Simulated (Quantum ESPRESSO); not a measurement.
# Energy-loss spectra of BaF2 (Frankdicksonite) at finite momentum

What would EELS show for BaF2 (Frankdicksonite) at finite q?

Calculated with Quantum ESPRESSO 7.5; DFT, PBE, plane waves with norm-conserving potentials (PseudoDojo), scalar-relativistic, Liouville-Lanczos linear response at finite momentum transfer.

## (1) Starting point

It takes space group Fm-3m (No. 225, cubic). The conventional cell has a = 6.200 Å, b = 6.200 Å, c = 6.200 Å, α = 90.00°, β = 90.00°, γ = 90.00°. Nearest to Ba lie 8 F at 2.68 Å. Nearest to F lie 4 Ba at 2.68 Å. Farther neighbours and most contacts between anions are not listed.

## (2) Ground state

The self-consistent density comes first; it also tells whether there is a gap, which decides the occupations and the need for a Drude term.

This step: DFT, PBE, plane waves with norm-conserving potentials (PseudoDojo), scalar-relativistic, ground state (Quantum ESPRESSO 7.5).

scf.in reads:

```
&control
  calculation = 'scf'
  prefix = 'x'
  outdir = './tmp'
  pseudo_dir = './'
  verbosity = 'high'
/
&system
  ibrav = 0
  nat = 3
  ntyp = 2
  ecutwfc = 90
  occupations = 'smearing'
  smearing = 'fd'
  degauss = 0.003675
  nbnd = 16
/
&electrons
  conv_thr = 1e-09
  electron_maxstep = 100
/
ATOMIC_SPECIES
  Ba 1.0 Ba.upf
  F 1.0 F.upf
CELL_PARAMETERS angstrom
  0.000000000000 3.100050000000 3.100050000000
  3.100050000000 0.000000000000 3.100050000000
  3.100050000000 3.100050000000 0.000000000000
ATOMIC_POSITIONS crystal
  Ba 0.000000000000 0.000000000000 0.000000000000
  F 0.750000000000 0.750000000000 0.750000000000
  F 0.250000000000 0.250000000000 0.250000000000
K_POINTS automatic
  6 6 6 0 0 0
```

Launch:

```
$ mpirun -n 4 pw.x -nk 4 -in scf.in
```

The log of the run:

```text
for quantum simulation of materials; please cite

     using ibrav=0 with symmetry is DISCOURAGED, use correct ibrav instead

     G-vector sticks info
     --------------------
     sticks:   dense  smooth     PW     G-vecs:    dense   smooth      PW
     Sum        1711    1711    499                46271    46271    7119

     Using Slab Decomposition

     bravais-lattice index     =            0
     lattice parameter (alat)  =       8.2848  a.u.
[...]
hartree contribution      =      42.00327149 Ry
     xc contribution           =     -35.71181565 Ry
     ewald contribution        =    -105.76021360 Ry

     convergence has been achieved in  10 iterations

     XML data file, charge density, pseudopotentials, collected wavefunctions

                                        0.00s GPU  (     161 calls)

=------------------------------------------------------------------------------=
   JOB DONE.
=------------------------------------------------------------------------------=
[key lines of the parts left out:]
!    total energy              =    -155.31490940 Ry
the Fermi energy is     6.6967 ev
```

Elapsed: 9.1 s, on 4 MPI ranks of Arm Neoverse V2, shared host; peak memory 0.1 GiB.

Numbers from this step:

- total energy: -155.3 Ry
- gap on the k-mesh: 6.829 eV
- direct gap on the mesh: 6.897 eV

There is a gap, 6.83 eV on this mesh (points off the mesh can give less).

## (3) Ground state with the final occupations

The ground state once more, with the occupations that the first run showed to fit.

scf.in, as its differences from that of step 2:

```diff
@@ -12,6 +12,3 @@
   ecutwfc = 90
-  occupations = 'smearing'
-  smearing = 'fd'
-  degauss = 0.003675
-  nbnd = 16
+  occupations = 'fixed'
 /
```

Launch:

```
$ mpirun -n 4 pw.x -nk 4 -in scf.in
```

The log of the run:

```text
[banner, memory and clock lines left out]

     using ibrav=0 with symmetry is DISCOURAGED, use correct ibrav instead

     G-vector sticks info

     bravais-lattice index     =            0
     lattice parameter (alat)  =       8.2848  a.u.
     unit-cell volume          =     402.0987 (a.u.)^3
     number of atoms/cell      =            3
     number of atomic types    =            2
     number of electrons       =        24.00
     number of Kohn-Sham states=           12
[...]
!    total energy              =    -155.31490940 Ry
     estimated scf accuracy    <          7.3E-10 Ry

     The total energy is the sum of the following terms:
     one-electron contribution =     -55.84591018 Ry
     hartree contribution      =      42.00296408 Ry
     xc contribution           =     -35.71174970 Ry
     ewald contribution        =    -105.76021360 Ry

     convergence has been achieved in  11 iterations

     XML data file, charge density, pseudopotentials, collected wavefunctions

                                        0.00s GPU  (     154 calls)
```

Wall time 7.8 s (4 MPI ranks); peak memory 0.1 GiB.

## (4) Loss function, TDDFT

At finite momentum transfer the loss function −Im 1/ε shows plasmons and single-particle transitions.

This step: DFT, PBE, plane waves with norm-conserving potentials (PseudoDojo), scalar-relativistic, Liouville-Lanczos linear response at finite momentum transfer (Quantum ESPRESSO 7.5).

eels.in reads:

```
&lr_input
  prefix = 'x'
  outdir = './tmp'
  restart = .false.
/
&lr_control
  calculator = 'lanczos'
  itermax = 300
  q1 = 0.20933
  q2 = 0.0
  q3 = 0.0
  approximation = 'TDDFT'
  pseudo_hermitian = .true.
/
```

spectrum.in reads:

```
&lr_input
  prefix = 'x'
  outdir = './tmp'
  eels = .true.
  itermax0 = 300
  itermax = 20000
  extrapolation = 'osc'
  epsil = 0.02205
  units = 1
  start = 0.0
  end = 40
  increment = 0.08
/
```

Launch:

```
$ mpirun -n 4 turbo_eels.x -nk 4 -in eels.in
$ turbo_spectrum.x -in spectrum.in
```

The log of the run:

```text
[banner, memory and clock lines left out]

     IMPORTANT: XC functional enforced from input :
     Exchange-correlation= PBE
                           (   1   4   3   4   0   0   0)
     Any further DFT definition will be discarded

     G-vector sticks info

     I. Timrov, N. Vast, R. Gebauer, and S. Baroni,
     Electron energy loss and inelastic x-ray scattering cross sections
     from time-dependent density-functional perturbation theory
     Phys. Rev. B 88, 064301 (2013); ibid. 91, 139901 (2015).

     I. Timrov, N. Vast, R. Gebauer, and S. Baroni,
     to time-dependent density-functional perturbation theory
     Comp. Phys. Commun. 196, 460 (2015).

     O. Motornyi, N. Vast, I. Timrov, O. Baseggio, S. Baroni, and A. Dal Corso
     Electron energy loss spectroscopy of bulk gold with ultrasoft
     pseudopotentials and the Liouville-Lanczos method
     Phys. Rev. B  102, 035156 (2020).

     Using the TDDFT approximation

     Transferred momentum: q = (   0.20933   0.00000   0.00000  ) in units 2*pi/a

     G-vector sticks info

     bravais-lattice index     =            0
     lattice parameter (alat)  =       8.2848  a.u.
     unit-cell volume          =     402.0987 (a.u.)^3
     number of atoms/cell      =            3
     number of atomic types    =            2
     number of electrons       =        24.00
     number of Kohn-Sham states=           12
     kinetic-energy cutoff     =      90.0000  Ry
     charge density cutoff     =     360.0000  Ry
     Exchange-correlation= PBE
                           (   1   4   3   4   0   0   0)

     celldm(1)=   8.284810  celldm(2)=   0.000000  celldm(3)=   0.000000
     celldm(4)=   0.000000  celldm(5)=   0.000000  celldm(6)=   0.000000

     crystal axes: (cart. coord. in units of alat)
               a(1) = (   0.000000   0.707107   0.707107 )
               a(2) = (   0.707107   0.000000   0.707107 )
               a(3) = (   0.707107   0.707107   0.000000 )

     reciprocal axes: (cart. coord. in units 2 pi/alat)
               b(1) = ( -0.707107  0.707107  0.707107 )
               b(2) = (  0.707107 -0.707107  0.707107 )
               b(3) = (  0.707107  0.707107 -0.707107 )

     ./Ba.upf
     Pseudo is Norm-conserving + core correction, Zval = 10.0
     Generated using ONCVPSP code by D. R. Hamann
     Using radial grid of 1958 points,  6 beta functions with:
                l(1) =   0
                l(2) =   0
                l(3) =   1
                l(4) =   1
                l(5) =   2
                l(6) =   2

     ./F.upf
     Pseudo is Norm-conserving + core correction, Zval =  7.0
     Generated using ONCVPSP code by D. R. Hamann
     Using radial grid of  832 points,  5 beta functions with:
                l(1) =   0
                l(2) =   0
                l(3) =   1
                l(4) =   1
                l(5) =   2

     atomic species   valence    mass     pseudopotential
     Ba               10.00     1.00000     Ba( 1.00)
     F                 7.00     1.00000     F ( 1.00)

     48 Sym. Ops., with inversion, found

   Cartesian axes

     site n.     atom                  positions (alat units)
         1        Ba     tau(   1) = (   0.0000000   0.0000000   0.0000000  )
         2        F      tau(   2) = (   1.0606602   1.0606602   1.0606602  )
         3        F      tau(   3) = (   0.3535534   0.3535534   0.3535534  )

     number of k points=    96
                       cart. coord. in units 2pi/alat
        k(    1) = (   0.0000000   0.0000000   0.0000000), wk =   0.0092593
        k(    2) = (   0.2093300   0.0000000   0.0000000), wk =   0.0000000
        k(    3) = (   0.1178511   0.1178511  -0.1178511), wk =   0.0370370
        k(    4) = (   0.3271811   0.1178511  -0.1178511), wk =   0.0000000
        k(    5) = (   0.2357023   0.2357023  -0.2357023), wk =   0.0370370
        k(    6) = (   0.4450323   0.2357023  -0.2357023), wk =   0.0000000
        k(    7) = (  -0.3535534  -0.3535534   0.3535534), wk =   0.0370370
        k(    8) = (  -0.1442234  -0.3535534   0.3535534), wk =   0.0000000
        k(    9) = (   0.2357023   0.0000000  -0.0000000), wk =   0.0092593
        k(   10) = (   0.4450323   0.0000000  -0.0000000), wk =   0.0000000
        k(   11) = (   0.3535534   0.1178511  -0.1178511), wk =   0.0370370
        k(   12) = (   0.5628834   0.1178511  -0.1178511), wk =   0.0000000
        k(   13) = (  -0.2357023  -0.4714045   0.4714045), wk =   0.0370370
        k(   14) = (  -0.0263723  -0.4714045   0.4714045), wk =   0.0000000
        k(   15) = (  -0.1178511  -0.3535534   0.3535534), wk =   0.0370370
        k(   16) = (   0.0914789  -0.3535534   0.3535534), wk =   0.0000000
[...]
Dense  grid:    46271 G-vectors     FFT dimensions: (  54,  54,  54)

     The potential is recalculated from file :

     Starting wfcs are   13 atomic wfcs

     Band Structure Calculation
     Davidson diagonalization with overlap

     ethr =  1.00E-11,  avg # of iterations = 11.5

     End of band structure calculation

          k = 0.0000 0.0000 0.0000 (  5817 PWs)   bands (ev):

   -19.8442 -15.6554 -15.6043  -4.6691  -4.6691  -4.6691   1.7341   1.7341
     1.7341   3.1264   3.1264   3.1264

          k = 0.2093 0.0000 0.0000 (  5817 PWs)   bands (ev):

   -19.7909 -15.6802 -15.6741  -4.7530  -4.7530  -4.6402   1.8906   1.8906
     1.9712   2.7917   3.1550   3.1550

          k = 0.1179 0.1179-0.1179 (  5832 PWs)   bands (ev):

   -19.7944 -15.6865 -15.6618  -4.7162  -4.7103  -4.7103   1.8448   1.8448
     2.0096   2.9501   3.0921   3.0921

          k = 0.3272 0.1179-0.1179 (  5815 PWs)   bands (ev):

   -19.7046 -15.7829 -15.7220  -4.8422  -4.8414  -4.6631   2.0912   2.0975
     2.4171   2.4925   3.1098   3.1363

          k = 0.2357 0.2357-0.2357 (  5810 PWs)   bands (ev):

   -19.6894 -15.8208 -15.7105  -4.7965  -4.7894  -4.7894   2.0484   2.0484
     2.5592   2.6793   3.0463   3.0463

          k = 0.4450 0.2357-0.2357 (  5789 PWs)   bands (ev):

   -19.6237 -15.8814 -15.7619  -4.8808  -4.8778  -4.7536   2.2370   2.2465
     2.3845   2.8391   3.0510   3.0795

          k =-0.3536-0.3536 0.3536 (  5810 PWs)   bands (ev):

   -19.6338 -15.8960 -15.7302  -4.8308  -4.8275  -4.8275   2.1358   2.1358
     2.5558   2.8556   3.0405   3.0405

          k =-0.1442-0.3536 0.3536 (  5793 PWs)   bands (ev):

   -19.6346 -15.8635 -15.7615  -4.8399  -4.8291  -4.8227   2.2188   2.2295
     2.4368   2.7773   2.9494   3.1584

          k = 0.2357 0.0000-0.0000 (  5810 PWs)   bands (ev):

   -19.7777 -15.6914 -15.6862  -4.7730  -4.7730  -4.6329   1.9300   1.9300
     2.0307   2.7154   3.1601   3.1601

          k = 0.4450 0.0000-0.0000 (  5774 PWs)   bands (ev):

[...]
8 Sym.Ops. (no q -> -q+G )

                                    s                        frac. trans.

      isym =  1     identity

 cryst.   s( 1) = (     1          0          0      )
                  (     0          1          0      )
                  (     0          0          1      )

 cart.    s( 1) = (  1.0000000 -0.0000000  0.0000000 )
                  ( -0.0000000  1.0000000  0.0000000 )
                  ( -0.0000000  0.0000000  1.0000000 )

 cryst.   s( 2) = (    -1          0          0      )
                  (    -1          0          1      )
                  (    -1          1          0      )

 cart.    s( 2) = (  1.0000000  0.0000000 -0.0000000 )
                  ( -0.0000000 -1.0000000 -0.0000000 )
                  ( -0.0000000 -0.0000000 -1.0000000 )

 cryst.   s( 3) = (     0         -1          1      )
                  (     0          0          1      )
                  (    -1          0          1      )

 cart.    s( 3) = (  1.0000000 -0.0000000 -0.0000000 )
                  ( -0.0000000 -0.0000000  1.0000000 )
                  ( -0.0000000 -1.0000000  0.0000000 )

 cryst.   s( 4) = (     0          1         -1      )
                  (    -1          1          0      )
                  (     0          1          0      )

 cart.    s( 4) = (  1.0000000  0.0000000  0.0000000 )
                  ( -0.0000000  0.0000000 -1.0000000 )
                  ( -0.0000000  1.0000000 -0.0000000 )

 cryst.   s( 5) = (     0         -1          1      )
[...]
cart.    s( 5) = (  1.0000000 -0.0000000 -0.0000000 )
[...]
cryst.   s( 6) = (     0          1         -1      )
[...]
cart.    s( 6) = (  1.0000000  0.0000000  0.0000000 )
[...]
cryst.   s( 7) = (    -1          0          0      )
                  (    -1          1          0      )
                  (    -1          0          1      )

 cart.    s( 7) = (  1.0000000 -0.0000000  0.0000000 )
                  ( -0.0000000 -0.0000000 -1.0000000 )
                  ( -0.0000000 -1.0000000 -0.0000000 )

 cryst.   s( 8) = (     1          0          0      )
                  (     0          0          1      )
                  (     0          1          0      )

 cart.    s( 8) = (  1.0000000  0.0000000 -0.0000000 )
                  ( -0.0000000  0.0000000  1.0000000 )
                  ( -0.0000000  1.0000000  0.0000000 )

     G cutoff =  625.9042  (  46271 G-vectors)     FFT grid: ( 54, 54, 54)
     number of k points=    96
                       cart. coord. in units 2pi/a_0
[...]
k(   89) = (  -0.3535534   0.5892557  -0.1178511), wk =   0.0740741
        k(   90) = (  -0.1442234   0.5892557  -0.1178511), wk =   0.0000000
        k(   91) = (  -0.0000000  -0.2357023  -0.7071068), wk =   0.0370370
        k(   92) = (   0.2093300  -0.2357023  -0.7071068), wk =   0.0000000
        k(   93) = (   0.2357023  -0.0000000  -0.7071068), wk =   0.0185185
        k(   94) = (   0.4450323  -0.0000000  -0.7071068), wk =   0.0000000
        k(   95) = (  -0.2357023  -0.0000000   0.7071068), wk =   0.0185185
        k(   96) = (  -0.0263723  -0.0000000   0.7071068), wk =   0.0000000

     ./Ba.upf
     Pseudo is Norm-conserving + core correction, Zval = 10.0
     Generated using ONCVPSP code by D. R. Hamann
     Using radial grid of 1958 points,  6 beta functions with:
                l(1) =   0
                l(2) =   0
                l(3) =   1
                l(4) =   1
                l(5) =   2
                l(6) =   2

     ./F.upf
     Pseudo is Norm-conserving + core correction, Zval =  7.0
     Generated using ONCVPSP code by D. R. Hamann
     Using radial grid of  832 points,  5 beta functions with:
                l(1) =   0
                l(2) =   0
                l(3) =   1
                l(4) =   1
                l(5) =   2

     LANCZOS LINEAR-RESPONSE SPECTRUM CALCULATION

     Using the pseudo-Hermitian Lanczos algorithm

     Number of Lanczos iterations =    300

     Lanczos iteration:      1
     alpha(00000001)=  0.000000
     beta (00000001)=  0.571697
     gamma(00000001)=  0.571697
     z1=       1  0.000000000000000E+00  0.000000000000000E+00

     Lanczos iteration:      2
     alpha(00000002)=  0.000000
     beta (00000002)=  8.068634
     gamma(00000002)=  8.068634
     z1=       1  0.708542907861229E-01 -0.415143588815125E-17

     Lanczos iteration:      3
     alpha(00000003)=  0.000000
     beta (00000003)= 25.487666
     gamma(00000003)= 25.487666
     z1=       1  0.000000000000000E+00  0.000000000000000E+00

     Lanczos iteration:      4
     alpha(00000004)=  0.000000
     beta (00000004)= 33.461440
     gamma(00000004)= 33.461440
     z1=       1 -0.539698978216545E-01 -0.185648602944503E-15

     Lanczos iteration:      5
     alpha(00000005)=  0.000000
     beta (00000005)= 46.048207
     gamma(00000005)= 46.048207
     z1=       1  0.000000000000000E+00  0.000000000000000E+00

     Lanczos iteration:      6
     alpha(00000006)=  0.000000
     beta (00000006)= 54.011918
     gamma(00000006)= 54.011918
     z1=       1  0.460123826464876E-01  0.220845481621104E-15

     Lanczos iteration:      7
     alpha(00000007)=  0.000000
     beta (00000007)= 45.377618
     gamma(00000007)= 45.377618
     z1=       1  0.000000000000000E+00  0.000000000000000E+00

     Lanczos iteration:      8
     alpha(00000008)=  0.000000
     beta (00000008)= 40.564630
     gamma(00000008)= 40.564630
     z1=       1 -0.514717459536633E-01 -0.289737665655864E-15

     Lanczos iteration:      9
     alpha(00000009)=  0.000000
     beta (00000009)= 42.371446
     gamma(00000009)= 42.371446
     z1=       1  0.000000000000000E+00  0.000000000000000E+00

     Lanczos iteration:     10
     alpha(00000010)=  0.000000
     beta (00000010)= 48.097405
     gamma(00000010)= 48.097405
     z1=       1  0.453440744614552E-01  0.194677789395710E-15

[... 280 further cycles ...]
     Lanczos iteration:    291
     alpha(00000291)=  0.000000
     beta (00000291)= 45.312915
     gamma(00000291)= 45.312915
     z1=       1  0.000000000000000E+00  0.000000000000000E+00

     Lanczos iteration:    292
     alpha(00000292)=  0.000000
     beta (00000292)= 46.035474
     gamma(00000292)= 46.035474
     z1=       1 -0.388399328394304E-02 -0.917103718837369E-13

     Lanczos iteration:    293
     alpha(00000293)=  0.000000
     beta (00000293)= 45.379542
     gamma(00000293)= 45.379542
     z1=       1  0.000000000000000E+00  0.000000000000000E+00

     Lanczos iteration:    294
     alpha(00000294)=  0.000000
     beta (00000294)= 46.035745
     gamma(00000294)= 46.035745
     z1=       1  0.382863001550129E-02  0.907200485228632E-13

     Lanczos iteration:    295
     alpha(00000295)=  0.000000
     beta (00000295)= 45.305576
     gamma(00000295)= 45.305576
     z1=       1  0.000000000000000E+00  0.000000000000000E+00

     Lanczos iteration:    296
     alpha(00000296)=  0.000000
     beta (00000296)= 46.001616
     gamma(00000296)= 46.001616
     z1=       1 -0.377069978919869E-02 -0.895363111129563E-13

     Lanczos iteration:    297
     alpha(00000297)=  0.000000
     beta (00000297)= 45.389547
     gamma(00000297)= 45.389547
     z1=       1  0.000000000000000E+00  0.000000000000000E+00

     Lanczos iteration:    298
     alpha(00000298)=  0.000000
     beta (00000298)= 45.917203
     gamma(00000298)= 45.917203
     z1=       1  0.372736891962792E-02  0.885738644637070E-13

     Lanczos iteration:    299
     alpha(00000299)=  0.000000
     beta (00000299)= 45.352055
     gamma(00000299)= 45.352055
     z1=       1  0.000000000000000E+00  0.000000000000000E+00

     Lanczos iteration:    300
     alpha(00000300)=  0.000000
     beta (00000300)= 46.014116
     gamma(00000300)= 46.014116
     z1=       1 -0.367373876772529E-02 -0.872445224182214E-13
     End of Lanczos iterations

     Finished linear response calculation...

                                        0.00s GPU  (     150 calls)
                                        0.00s GPU  (    1800 calls)

     US routines

     EELS routines
                                        0.00s GPU  (     150 calls)
```

It took 5 min on 4 MPI ranks; peak memory 0.25 GiB.

This step gave:

```
f-sum rule violated by                                    : 45.6 %
centre of weight of the strongest loss peak in the window : 26.37 eV
```

[end of part 1 of 2]

[Machine, clock, banner and «Message from routine» lines are left out of the logs.]

[Logs are printed without paths, hosts, clocks, repeated set-up lines and the standing remarks that a program may print on its own settings, such as how far it seeks lower states.]

[Hosts, paths, dates, database ids (printed as entryN), source tags and the programs' standing remarks are cut or masked in the printed files.]
